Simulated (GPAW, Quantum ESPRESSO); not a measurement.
**Near-edge structure at the S K edge of YS (Fm-3m)**

Aim: the S K edge of YS (Fm-3m) by two routes, a Lanczos recursion (XSpectra) and a sum over empty bands (GPAW), to see which features are robust.

Method: core-hole supercells, plane-wave PAW LDA (first program; GPAW 26.7.0 follows as the second), in Quantum ESPRESSO 7.5.

Most raw output is cut from this account.

**1. The structure**

It takes space group Fm-3m (No. 225, cubic). The conventional cell has a = 5.487 Å, b = 5.487 Å, c = 5.487 Å, α = 90.00°, β = 90.00°, γ = 90.00°. Nearest to Y lie 6 S at 2.74 Å. S has 6 Y at 2.74 Å nearest. Farther neighbours and most contacts between anions are not listed.

**2. Ground state of the crystal (Quantum ESPRESSO)**

The ground state comes first: it tells whether the system has a gap, which decides how the excited electron is treated.

scf.in

```
&control
   calculation='scf', prefix='x', pseudo_dir='../pp', outdir='tmp', tprnfor=.true.
/
&system
   ibrav=0, nat=2, ntyp=2, nbnd=13
   ecutwfc=44, ecutrho=290
   occupations='smearing', smearing='mv', degauss=0.015
/
&electrons
   conv_thr=2.0e-08, electron_maxstep=120
   mixing_beta=0.5
/
ATOMIC_SPECIES
Y 1.0 Y.lda-spn-kjpaw.UPF
S3 1.0 S.lda-nl-kjpaw.UPF
CELL_PARAMETERS angstrom
  0.00000000 2.74365000 2.74365000
  2.74365000 0.00000000 2.74365000
  2.74365000 2.74365000 0.00000000
ATOMIC_POSITIONS crystal
Y    0.50000000 0.50000000 0.50000000
S3   0.00000000 0.00000000 0.00000000
K_POINTS automatic
8 8 8 0 0 0
```

Y.lda-spn-kjpaw.ld1.in

```
&input
   title='Y', zed=39., rel=1, iswitch=3, dft='PZ',
   config='[Kr] 5s2 5p0 4d1'
/
&inputp
   file_pseudopw='Y.lda-spn-kjpaw.UPF', author='',
   lpaw=.true.,
   pseudotype=3,
   lloc=-1,
   rcloc=1.6,
   which_augfun='PSQ',
   rmatch_augfun_nc=.true.,
   nlcc=.true.,
   new_core_ps=.true.,
   rcore=1.2,
   tm=.true.,
   lgipaw_reconstruction=.true., use_paw_as_gipaw=.true.
/
6
4S  1  0  2.00  0.00  1.20  1.40  0.0
5S  2  0  2.00  0.00  1.20  1.40  0.0
4P  2  1  6.00  0.00  1.30  1.60  0.0
5P  3  1  0.00  0.00  1.30  1.60  0.0
4D  3  2  1.00  0.00  1.20  1.80  0.0
4D  3  2  0.00  0.50  1.20  1.80  0.0
```

S.lda-nl-kjpaw.ld1.in

```
&input
   title='S', zed=16., rel=1, iswitch=3, dft='PZ',
   config='[Ne] 3s2 3p4 3d-1'
/
&inputp
   file_pseudopw='S.lda-nl-kjpaw.UPF', author='',
   lpaw=.true.,
   pseudotype=3,
   lloc=2,
   which_augfun='PSQ',
   rmatch_augfun_nc=.true.,
   nlcc=.true.,
   new_core_ps=.true.,
   rcore=1.5,
   tm=.true.,
   lgipaw_reconstruction=.true., use_paw_as_gipaw=.true.
/
5
3S  1  0  2.00  0.00  1.50  1.70  0.0
3S  1  0  0.00  6.00  1.50  1.70  0.0
3P  2  1  4.00  0.00  1.50  1.70  0.0
3P  2  1  0.00  3.00  1.50  1.70  0.0
3D  3  2  0.00  1.50  1.60  1.60  0.0
```

Command:

```sh
$ OMP_NUM_THREADS=1 mpirun --oversubscribe --bind-to none -np 4 pw.x -nk 4 -in scf.in > scf.out
```

Run time: 2.7 s. Hardware: 4 MPI ranks of Arm Neoverse V2, shared host; peak memory 0.07 GiB; 10 s of CPU time.

Absorbing atoms carry a label of their own (element plus a letter or digit), as the spectrum program needs them as separate species.

The mesh shows no gap, so the system is treated as a metal and the core electron is put at the Fermi level (neutral cell).

**3. Spectrum without a core hole, S atom 2 (Quantum ESPRESSO)**

This cheap baseline ignores the attraction of the hole: it shows the absorber's empty states as they are in the ground state.

The absorber has 6 Y at 2.74 Å (octahedral, site symmetry m-3m).

xspectra.in

```
&input_xspectra
   calculation='xanes_dipole', edge='K'
   prefix='x', outdir='tmp', xiabs=2, xe0=12.3203
   xonly_plot=.false., x_save_file='xanes.sav'
   xniter=3000, xcheck_conv=20, xerror=0.005
   xcoordcrys=.false., xepsilon(1)=1, xepsilon(2)=0, xepsilon(3)=0
/
&plot
   xnepoint=413, xemin=-10, xemax=45, terminator=.true., cut_occ_states=.true.
   xgamma=0.4
/
&pseudos
   filecore='../S.wfc'
/
&cut_occ
   cut_desmooth=0.1, cut_stepl=0.05, cut_stepu=0.05, cut_ierror=1e-5
/
9 9 9 0 0 0
```

Command:

```sh
$ OMP_NUM_THREADS=1 mpirun --oversubscribe --bind-to none -np 4 xspectra.x -nk 4 -in xspectra.in > xspectra.out
```

Run time: 21 s. Hardware: 4 MPI ranks; peak memory 0.1 GiB.

The S K spectrum, S atom 2, no core hole (energy from the energy zero of the input (xe0, at the border of filled and empty states); intensity scaled to a mean of 1 over the first 20 eV; the points at xe0, where the cut of filled states can leave a spike, are interpolated):

| E (eV) | intensity |
| --- | --- |
| -2.0 | 0.05 |
| -1.0 | 0.09 |
| 0.0 | 0.31 |
| 1.0 | 0.58 |
| 2.0 | 0.89 |
| 3.0 | 1.34 |
| 4.0 | 1.23 |
| 5.0 | 0.92 |
| 6.0 | 1.33 |
| 7.0 | 2.03 |
| 8.0 | 1.65 |
| 9.0 | 1.32 |
| 10.0 | 0.80 |
| 11.0 | 0.67 |
| 12.0 | 1.09 |
| 13.0 | 0.68 |
| 14.0 | 0.85 |
| 15.0 | 0.59 |
| 16.0 | 0.97 |
| 17.0 | 0.91 |
| 18.0 | 0.89 |
| 19.0 | 0.76 |
| 20.0 | 0.58 |
| 21.0 | 0.88 |
| 22.0 | 0.96 |
| 23.0 | 0.78 |
| 24.0 | 0.80 |
| 25.0 | 1.22 |
| 26.0 | 1.43 |
| 27.0 | 1.44 |
| 28.0 | 1.69 |
| 29.0 | 1.07 |
| 30.0 | 0.72 |
| 31.0 | 0.84 |
| 32.0 | 0.64 |

Main maxima below 24 eV (height): 3.2 eV (1.37), 5.9 eV (1.37), 7.2 eV (2.09), 12.0 eV (1.10), 16.2 eV (0.99) and 22.3 eV (1.03). A K edge sees empty p states; the first features are S p mixed into the empty d states of the Y neighbours, and the broad ones above probably into the cations' higher empty bands.

**4. Another broadening**

The final state's lifetime shortens with energy, so measured features broaden above the edge; the saved Lanczos coefficients are redrawn with a width that grows.

xspectra_plot.in

```
&input_xspectra
   calculation='xanes_dipole', edge='K'
   prefix='x', outdir='tmp', xiabs=2, xe0=12.3203
   xonly_plot=.true., x_save_file='xanes.sav'
   xniter=3000, xcheck_conv=20, xerror=0.005
   xcoordcrys=.false., xepsilon(1)=1, xepsilon(2)=0, xepsilon(3)=0
/
&plot
   xnepoint=413, xemin=-10, xemax=45, terminator=.true., cut_occ_states=.true.
   gamma_mode='variable', gamma_energy(1)=4, gamma_energy(2)=25, gamma_value(1)=0.3, gamma_value(2)=2.5
/
&pseudos
   filecore='../S.wfc'
/
&cut_occ
   cut_desmooth=0.1, cut_stepl=0.05, cut_stepu=0.05, cut_ierror=1e-5
/
9 9 9 0 0 0
```

Command:

```sh
$ OMP_NUM_THREADS=1 xspectra.x -in xspectra_plot.in > xspectra_plot.out
```

Wall time 5.9 s (1 MPI rank); peak memory 0.08 GiB.

With a Lorentzian half width 0.3 eV up to 4 eV, rising linearly to 2.5 eV at 25 eV, the maxima are 0.7 eV (0.60), 3.2 eV (1.44), 4.0 eV (1.30), 7.2 eV (1.83), 11.9 eV (0.89) and 16.8 eV (0.86).

**5. Reference energy of the supercell (Quantum ESPRESSO)**

The photon energy needs a difference of total energies, so the cell and mesh of the coming hole run are first run without a hole.

scf.in

```
&control
   calculation='scf', prefix='x', pseudo_dir='../pp', outdir='tmp', tprnfor=.true.
/
&system
   ibrav=0, nat=8, ntyp=2, nbnd=42
   ecutwfc=44, ecutrho=290
   occupations='smearing', smearing='mv', degauss=0.015
/
&electrons
   conv_thr=8.0e-08, electron_maxstep=120
   mixing_beta=0.5
/
ATOMIC_SPECIES
Y 1.0 Y.lda-spn-kjpaw.UPF
S 1.0 S.lda-nl-kjpaw.UPF
CELL_PARAMETERS angstrom
  0.00000000 0.00000000 5.48730000
  5.48730000 0.00000000 0.00000000
  0.00000000 5.48730000 0.00000000
ATOMIC_POSITIONS crystal
Y    0.50000000 0.50000000 0.50000000
Y    0.50000000 0.00000000 0.00000000
Y    0.00000000 0.00000000 0.50000000
Y    0.00000000 0.50000000 0.00000000
S    0.00000000 0.00000000 0.00000000
S    0.00000000 0.50000000 0.50000000
S    0.50000000 0.50000000 0.00000000
S    0.50000000 0.00000000 0.50000000
K_POINTS automatic
5 5 5 0 0 0
```

Command:

```sh
$ OMP_NUM_THREADS=1 mpirun --oversubscribe --bind-to none -np 4 pw.x -nk 4 -in scf.in > scf.out
```

Run time: 15 s. Hardware: 4 MPI ranks; peak memory 0.19 GiB.

Reference energy: -411407.538 eV with the cores included.

**6. The atom with a core hole (Quantum ESPRESSO)**

The final state has one core electron fewer, so a PAW data set is made for an atom with that hole.

S.lda-nl-kjpaw-1sch.ld1.in

```
&input
   title='S', zed=16., rel=1, iswitch=3, dft='PZ',
   config='1s1 2s2 2p6 3s2 3p5 3d-1'
/
&inputp
   file_pseudopw='S.lda-nl-kjpaw-1sch.UPF', author='',
   lpaw=.true.,
   pseudotype=3,
   lloc=2,
   which_augfun='PSQ',
   rmatch_augfun_nc=.true.,
   nlcc=.true.,
   new_core_ps=.true.,
   rcore=1.5,
   tm=.true.,
   zval=7,
   lgipaw_reconstruction=.true., use_paw_as_gipaw=.true.
/
5
3S  1  0  2.00  0.00  1.50  1.70  0.0
3S  1  0  0.00  6.00  1.50  1.70  0.0
3P  2  1  5.00  0.00  1.50  1.70  0.0
3P  2  1  0.00  3.00  1.50  1.70  0.0
3D  3  2  0.00  1.50  1.60  1.60  0.0
```

Command:

```sh
$ ld1.x < S.lda-nl-kjpaw-1sch.ld1.in > S.lda-nl-kjpaw-1sch.ld1.out
```

Elapsed: 0.65 s, on 1 MPI rank; peak memory 0.12 GiB.

Removing the core electron and adding it to the valence shell costs the free atom 2471.4 eV.

**7. Supercell with XCH, S atom 2 (Quantum ESPRESSO)**

The holes are 5.5 Å apart. The excited electron is kept in the cell, where it fills the lowest empty states and screens the hole.

Edit scf.in of step 5 so:

```diff
@@ -4,3 +4,3 @@
 &system
-   ibrav=0, nat=8, ntyp=2, nbnd=42
+   ibrav=0, nat=8, ntyp=3, nbnd=43
    ecutwfc=44, ecutrho=290
@@ -14,2 +14,3 @@
 Y 1.0 Y.lda-spn-kjpaw.UPF
+S0 1.0 S.lda-nl-kjpaw-1sch.UPF
 S 1.0 S.lda-nl-kjpaw.UPF
@@ -24,3 +25,3 @@
 Y    0.00000000 0.50000000 0.00000000
-S    0.00000000 0.00000000 0.00000000
+S0   0.00000000 0.00000000 0.00000000
 S    0.00000000 0.50000000 0.50000000
```

Command:

```sh
$ OMP_NUM_THREADS=1 mpirun --oversubscribe --bind-to none -np 4 pw.x -nk 4 -in scf.in > scf.out
```

Run time: 15 s. Hardware: 4 MPI ranks; peak memory 0.19 GiB; 60 s of CPU time.

Energy with the hole: -408932.032 eV, cores included.

**8. Spectrum with XCH, S atom 2 (Quantum ESPRESSO)**

The Lanczos recursion gives the spectrum without computing empty bands; each polarisation needs a run of its own on the full k mesh. xe0 is set between filled and empty states, and states below it are cut, here at the Fermi level, which holds the excited electron. The file of filecore holds the core orbital, taken from the hole-free data set.

Edit xspectra.in of step 3 so:

```diff
@@ -2,3 +2,3 @@
    calculation='xanes_dipole', edge='K'
-   prefix='x', outdir='tmp', xiabs=2, xe0=12.3203
+   prefix='x', outdir='tmp', xiabs=2, xe0=12.5274
    xonly_plot=.false., x_save_file='xanes.sav'
@@ -17,2 +17,2 @@
 /
-9 9 9 0 0 0
+6 6 6 0 0 0
```

Command:

```sh
$ OMP_NUM_THREADS=1 mpirun --oversubscribe --bind-to none -np 4 xspectra.x -nk 4 -in xspectra.in > xspectra.out
```

Elapsed: 75 s, on 4 MPI ranks; peak memory 0.14 GiB; 5 min of CPU time.

The S K spectrum, S atom 2, excited-electron core hole (neutral cell) (energy from the energy zero of the input (xe0, at the border of filled and empty states); intensity scaled to a mean of 1 over the first 20 eV; the points at xe0, where the cut of filled states can leave a spike, are interpolated):

| E (eV) | intensity |
| --- | --- |
| -2.0 | 0.07 |
| -1.5 | 0.08 |
| -1.0 | 0.12 |
| -0.5 | 0.19 |
| 0.0 | 0.40 |
| 0.5 | 0.65 |
| 1.0 | 0.81 |
| 1.5 | 1.30 |
| 2.0 | 1.60 |
| 2.5 | 1.47 |
| 3.0 | 1.68 |
| 3.5 | 1.53 |
| 4.0 | 1.00 |
| 4.5 | 1.35 |
| 5.0 | 1.58 |
| 5.5 | 1.34 |
| 6.0 | 1.18 |
| 6.5 | 1.51 |
| 7.0 | 1.41 |
| 7.5 | 1.12 |
| 8.0 | 1.21 |
| 8.5 | 1.17 |
| 9.0 | 0.88 |
| 9.5 | 0.66 |
| 10.0 | 0.52 |
| 10.5 | 0.66 |
| 11.0 | 0.81 |
| 11.5 | 0.94 |
| 12.0 | 0.78 |
| 12.5 | 0.80 |
| 13.0 | 0.90 |
| 13.5 | 0.89 |
| 14.0 | 0.75 |
| 14.5 | 0.64 |
| 15.0 | 0.63 |
| 15.5 | 0.91 |
| 16.0 | 0.88 |
| 16.5 | 0.89 |
| 17.0 | 0.98 |
| 17.5 | 0.89 |
| 18.0 | 0.80 |
| 18.5 | 0.69 |
| 19.0 | 0.74 |
| 19.5 | 0.86 |
| 20.0 | 0.91 |
| 20.5 | 1.02 |
| 21.0 | 1.11 |
| 21.5 | 0.95 |
| 22.0 | 1.04 |
| 22.5 | 0.87 |
| 23.0 | 0.74 |
| 23.5 | 0.95 |
| 24.0 | 1.04 |
| 24.5 | 1.40 |
| 25.0 | 1.49 |
| 25.5 | 1.41 |
| 26.0 | 1.44 |
| 26.5 | 1.53 |
| 27.0 | 1.57 |
| 27.5 | 1.27 |
| 28.0 | 0.98 |
| 28.5 | 0.85 |
| 29.0 | 0.69 |
| 29.5 | 0.57 |
| 30.0 | 0.56 |
| 30.5 | 0.59 |
| 31.0 | 0.74 |
| 31.5 | 1.03 |
| 32.0 | 0.94 |

Main maxima below 24 eV (height): 2.1 eV (1.62), 3.2 eV (1.77), 4.8 eV (1.64), 6.7 eV (1.57), 8.2 eV (1.24) and 20.8 eV (1.13). 

The total-energy difference is 2475.51 eV. One term is added: -16.82 eV, since the hole is spin-paired here and a spin-polarised one costs that much less in the free atom (computed apart). The photon energy is then 2458.69 eV. The functional leaves an error in such absolute values: in the free atom LDA prices this hole 9.1 eV below PBE (computed apart), and PBE is itself good to a few eV.

**9. Another broadening**

Edit xspectra_plot.in of step 4 so:

```diff
@@ -2,3 +2,3 @@
    calculation='xanes_dipole', edge='K'
-   prefix='x', outdir='tmp', xiabs=2, xe0=12.3203
+   prefix='x', outdir='tmp', xiabs=2, xe0=12.5274
    xonly_plot=.true., x_save_file='xanes.sav'
@@ -17,2 +17,2 @@
 /
-9 9 9 0 0 0
+6 6 6 0 0 0
```

Command:

```sh
$ OMP_NUM_THREADS=1 xspectra.x -in xspectra_plot.in > xspectra_plot.out
```

It took 2.5 s on 1 MPI rank; peak memory 0.05 GiB.

With a Lorentzian half width 0.3 eV up to 4 eV, rising linearly to 2.5 eV at 25 eV, the maxima are 2.1 eV (1.72), 3.2 eV (1.92), 4.8 eV (1.64), 6.7 eV (1.41) and 13.0 eV (0.82).

**10. Ground state of the crystal (GPAW)**

The second program starts from its own ground state, on the same cell and functional.

scf.py

```python
import numpy as np
from ase import Atoms
from ase.parallel import parprint, paropen
from gpaw import GPAW, PW, FermiDirac, Mixer, MixerDif, setup_paths
from gpaw.test import gen
setup_paths.insert(0, '.')
gen('S', name='nch1s', xcname='LDA', corehole=(1, 0, 0), write_xml=True)
from gpaw.mpi import world
world.barrier()

atoms = Atoms('YS',
    cell=[[0, 2.74365, 2.74365],
     [2.74365, 0, 2.74365],
     [2.74365, 2.74365, 0]],
    scaled_positions=[[0.5, 0.5, 0.5],
     [0, 0, 0]],
    pbc=True)
atoms.calc = calc = GPAW(legacy_gpaw=True, mode=PW(500), xc='LDA', setups={1: 'nch1s'},
    kpts={'size': (8, 8, 8), 'gamma': True}, occupations=FermiDirac(0.05),
    charge=0, mixer=Mixer(0.1, 5, 50), maxiter=150,
    convergence={'density': 0.0001}, txt='scf.txt')
energy = atoms.get_potential_energy() + calc.get_reference_energy()
ef = calc.get_fermi_level()
out = dict(energy=energy, fermi=ef, forces=atoms.get_forces().tolist())
parprint(f'all-electron energy {energy:.4f} eV, Fermi level {ef:.4f} eV')
ev = np.array([[calc.get_eigenvalues(k, s) for k in range(len(calc.get_ibz_k_points()))] for s in range(calc.get_number_of_spins())])
out['homo'], out['lumo'], out['counts'] = ev[ev < ef].max(), ev[ev > ef].min(), sorted(set((ev < ef).sum((0, 2)).tolist()))
out['filled'] = (ev[:, 0] < ef).sum(1).tolist()
import json
with paropen('out.json', 'w') as f:
    json.dump(out, f)
```

Command:

```sh
$ OMP_NUM_THREADS=1 mpirun -n 4 gpaw python scf.py
```

The mesh shows no gap, so the system is treated as a metal and the core electron is put at the Fermi level (neutral cell).

**11. Spectrum without a core hole, S atom 2 (GPAW)**

This cheap baseline ignores the attraction of the hole: it shows the absorber's empty states as they are in the ground state. The data set with a hole of occupation 0 only carries the core orbital.

xas.py

```python
import numpy as np
from ase import Atoms
from ase.parallel import parprint, paropen
from gpaw import GPAW, PW, FermiDirac, Mixer, MixerDif, setup_paths
from gpaw.test import gen
setup_paths.insert(0, '.')
gen('S', name='nch1s', xcname='LDA', corehole=(1, 0, 0), write_xml=True)
from gpaw.mpi import world
world.barrier()

atoms = Atoms('YS',
    cell=[[0, 2.74365, 2.74365],
     [2.74365, 0, 2.74365],
     [2.74365, 2.74365, 0]],
    scaled_positions=[[0.5, 0.5, 0.5],
     [0, 0, 0]],
    pbc=True)
atoms.calc = calc = GPAW(legacy_gpaw=True, mode=PW(500), xc='LDA', setups={1: 'nch1s'},
    kpts={'size': (11, 11, 11), 'gamma': True}, occupations=FermiDirac(0.1),
    charge=0, mixer=Mixer(0.1, 5, 50), maxiter=150,
    convergence={'density': 0.0001}, txt='scf.txt')
energy = atoms.get_potential_energy() + calc.get_reference_energy()
ef = calc.get_fermi_level()
out = dict(energy=energy, fermi=ef, forces=atoms.get_forces().tolist())
parprint(f'all-electron energy {energy:.4f} eV, Fermi level {ef:.4f} eV')
ev = np.array([[calc.get_eigenvalues(k, s) for k in range(len(calc.get_ibz_k_points()))] for s in range(calc.get_number_of_spins())])
out['homo'], out['lumo'], out['counts'] = ev[ev < ef].max(), ev[ev > ef].min(), sorted(set((ev < ef).sum((0, 2)).tolist()))
out['filled'] = (ev[:, 0] < ef).sum(1).tolist()

from ase.units import Ha
from gpaw.xas import dipole_matrix_elements
nb = int(calc.get_number_of_electrons() / 2) + 33
top = nb
nscf = calc.fixed_density(kpts={'size': (10, 10, 10), 'gamma': True},
    convergence={'eigenstates': 1.0}, txt='nscf.txt')
nscf.diagonalize_full_hamiltonian(nbands=nb)
cell = atoms.cell.array
ops = [cell.T @ U.T @ np.linalg.inv(cell.T) for U in nscf.wfs.kd.symmetry.op_scc]
E = np.arange(-25, 34, 0.1)
fwhm = np.interp(E, [4, 25], [0.9, 3.5])
Y, X, zero, highest = 0, 0, 1e9, 1e9
for spin in range(nscf.get_number_of_spins()):
    wfs = nscf.wfs
    A = dipole_matrix_elements(wfs.setups[1])
    eps = np.zeros((wfs.kd.nibzkpts, nb))
    d = np.zeros((3, A.shape[1], wfs.kd.nibzkpts, nb), complex)
    for kpt in wfs.kpt_u:
        if kpt.s == spin and 1 in kpt.P_ani:
            eps[kpt.k] = kpt.eps_n * Ha
            d[:, :, kpt.k] = (kpt.weight * wfs.nspins / 2) ** 0.5 * np.inner(A, kpt.P_ani[1])
    world.sum(eps)
    world.sum(d)
    T = np.einsum('amkn,bmkn->abkn', d, d.conj()).real
    T = sum(np.einsum('ai,ijkn,bj->abkn', R, T, R) for R in ops) / len(ops)
    empty = eps > ef
    zero, highest = min(zero, eps[empty].min()), min(highest, eps[:, top - 1].min())
    lines = [(eps, T, empty)] if spin == 0 else lines + [(eps, T, empty)]
for eps, T, empty in lines:
    f = np.einsum('aakn->akn', T).reshape(3, -1)
    x = eps.ravel() - zero
    w = np.interp(x, E, fwhm) / 2.35482
    g = np.exp(-0.5 * ((E[:, None] - x) / w) ** 2) / (w * (2 * np.pi) ** 0.5)
    Y = Y + (f * empty.ravel()) @ g.T
    X = X + (f * ~empty.ravel()) @ g.T
out.update(E=E.round(2).tolist(), xas=Y.tolist(), xes=X.tolist(), zero=zero, valid=highest - zero, nk=len(eps), nb=nb)
for i in range(0, len(E), 10):
    parprint(f'{E[i]:7.2f}', *(f'{v:10.3e}' for v in Y[:, i]))
import json
with paropen('out.json', 'w') as f:
    json.dump(out, f)
```

Command:

```sh
$ OMP_NUM_THREADS=1 mpirun -n 4 gpaw python xas.py
```

The S K spectrum, S atom 2, no core hole (energy from the lowest empty level; intensity scaled to a mean of 1 over the first 20 eV):

| E (eV) | intensity |
| --- | --- |
| -2.0 | 0.00 |
| -1.5 | 0.00 |
| -1.0 | 0.00 |
| -0.5 | 0.07 |
| 0.0 | 0.33 |
| 0.5 | 0.52 |
| 1.0 | 0.60 |
| 1.5 | 0.70 |
| 2.0 | 0.87 |
| 2.5 | 1.26 |
| 3.0 | 1.50 |
| 3.5 | 1.57 |
| 4.0 | 1.21 |
| 4.5 | 0.79 |
| 5.0 | 0.94 |
| 5.5 | 1.09 |
| 6.0 | 1.33 |
| 6.5 | 1.73 |
| 7.0 | 2.06 |
| 7.5 | 2.09 |
| 8.0 | 1.81 |
| 8.5 | 1.55 |
| 9.0 | 1.32 |
| 9.5 | 1.05 |
| 10.0 | 0.79 |
| 10.5 | 0.65 |
| 11.0 | 0.69 |
| 11.5 | 0.80 |
| 12.0 | 0.86 |
| 12.5 | 0.83 |
| 13.0 | 0.76 |
| 13.5 | 0.71 |
| 14.0 | 0.69 |
| 14.5 | 0.70 |
| 15.0 | 0.72 |
| 15.5 | 0.76 |
| 16.0 | 0.81 |
| 16.5 | 0.87 |
| 17.0 | 0.89 |
| 17.5 | 0.88 |
| 18.0 | 0.83 |
| 18.5 | 0.77 |
| 19.0 | 0.71 |
| 19.5 | 0.68 |
| 20.0 | 0.67 |
| 20.5 | 0.69 |
| 21.0 | 0.72 |
| 21.5 | 0.75 |
| 22.0 | 0.78 |
| 22.5 | 0.79 |
| 23.0 | 0.80 |
| 23.5 | 0.82 |
| 24.0 | 0.87 |
| 24.5 | 0.95 |
| 25.0 | 1.06 |
| 25.5 | 1.18 |
| 26.0 | 1.30 |
| 26.5 | 1.39 |
| 27.0 | 1.44 |
| 27.5 | 1.45 |
| 28.0 | 1.40 |
| 28.5 | 1.31 |
| 29.0 | 1.19 |
| 29.5 | 1.07 |
| 30.0 | 0.95 |
| 30.5 | 0.86 |
| 31.0 | 0.80 |
| 31.5 | 0.77 |
| 32.0 | 0.76 |

Main maxima below 24 eV (height): 3.5 eV (1.57), 7.3 eV (2.13), 12.1 eV (0.86) and 17.1 eV (0.89). 

The same matrix elements for filled bands give the S K emission of S atom 2 (ground-state approximation; energy from the lowest empty level, largest value 1):

| E (eV) | emission |
| --- | --- |
| -24.00 | 0.00 |
| -23.25 | 0.00 |
| -22.50 | 0.00 |
| -21.75 | 0.00 |
| -21.00 | 0.00 |
| -20.25 | 0.00 |
| -19.50 | 0.00 |
| -18.75 | 0.00 |
| -18.00 | 0.00 |
| -17.25 | 0.00 |
| -16.50 | 0.00 |
| -15.75 | 0.00 |
| -15.00 | 0.00 |
| -14.25 | 0.00 |
| -13.50 | 0.00 |
| -12.75 | 0.00 |
| -12.00 | 0.00 |
| -11.25 | 0.00 |
| -10.50 | 0.00 |
| -9.75 | 0.00 |
| -9.00 | 0.00 |
| -8.25 | 0.00 |
| -7.50 | 0.01 |
| -6.75 | 0.16 |
| -6.00 | 0.39 |
| -5.25 | 0.85 |
| -4.50 | 0.79 |
| -3.75 | 0.23 |
| -3.00 | 0.02 |
| -2.25 | 0.00 |
| -1.50 | 0.01 |
| -0.75 | 0.03 |
| 0.00 | 0.02 |
| 0.75 | 0.00 |
| 1.50 | 0.00 |
| 2.25 | 0.00 |
| 3.00 | 0.00 |

Emission maxima: -5.0 eV (1.00).

**12. Supercell without a hole, the energy reference (GPAW)**

Total energies of two programs can't be mixed, so the cell and mesh of GPAW's hole run get a reference energy of their own.

Edit scf.py of step 10 so:

```diff
@@ -10,11 +10,17 @@
 
-atoms = Atoms('YS',
-    cell=[[0, 2.74365, 2.74365],
-     [2.74365, 0, 2.74365],
-     [2.74365, 2.74365, 0]],
+atoms = Atoms('Y4S4',
+    cell=[[0, 0, 5.4873],
+     [5.4873, 0, 0],
+     [0, 5.4873, 0]],
     scaled_positions=[[0.5, 0.5, 0.5],
-     [0, 0, 0]],
+     [0.5, 0, 0],
+     [0, 0, 0.5],
+     [0, 0.5, 0],
+     [0, 0, 0],
+     [0, 0.5, 0.5],
+     [0.5, 0.5, 0],
+     [0.5, 0, 0.5]],
     pbc=True)
-atoms.calc = calc = GPAW(legacy_gpaw=True, mode=PW(500), xc='LDA', setups={1: 'nch1s'},
-    kpts={'size': (8, 8, 8), 'gamma': True}, occupations=FermiDirac(0.05),
+atoms.calc = calc = GPAW(legacy_gpaw=True, mode=PW(500), xc='LDA', setups={4: 'nch1s'},
+    kpts={'size': (5, 5, 5), 'gamma': True}, occupations=FermiDirac(0.1),
     charge=0, mixer=Mixer(0.1, 5, 50), maxiter=150,
```

Command:

```sh
$ OMP_NUM_THREADS=1 mpirun -n 4 gpaw python scf.py
```

Reference energy: -411307.145 eV with the cores included.

(Part 1 of 2 ends here.)

[Logs are printed without paths, hosts, clocks, repeated set-up lines and the standing remarks that a program may print on its own settings, such as how far it seeks lower states.]

[Hosts, paths, dates, database ids (printed as entryN), source tags and the programs' standing remarks are cut or masked in the printed files.]

[Lists of maxima count a maximum above −3 eV only where it reaches 4 % of the highest in the window and stands out from its surroundings by 2 % of it (1.5 % where it reaches 55 %); shoulders and weaker maxima are passed over, and of the rest the first, up to two pre-edge ones and the few strongest are named.]
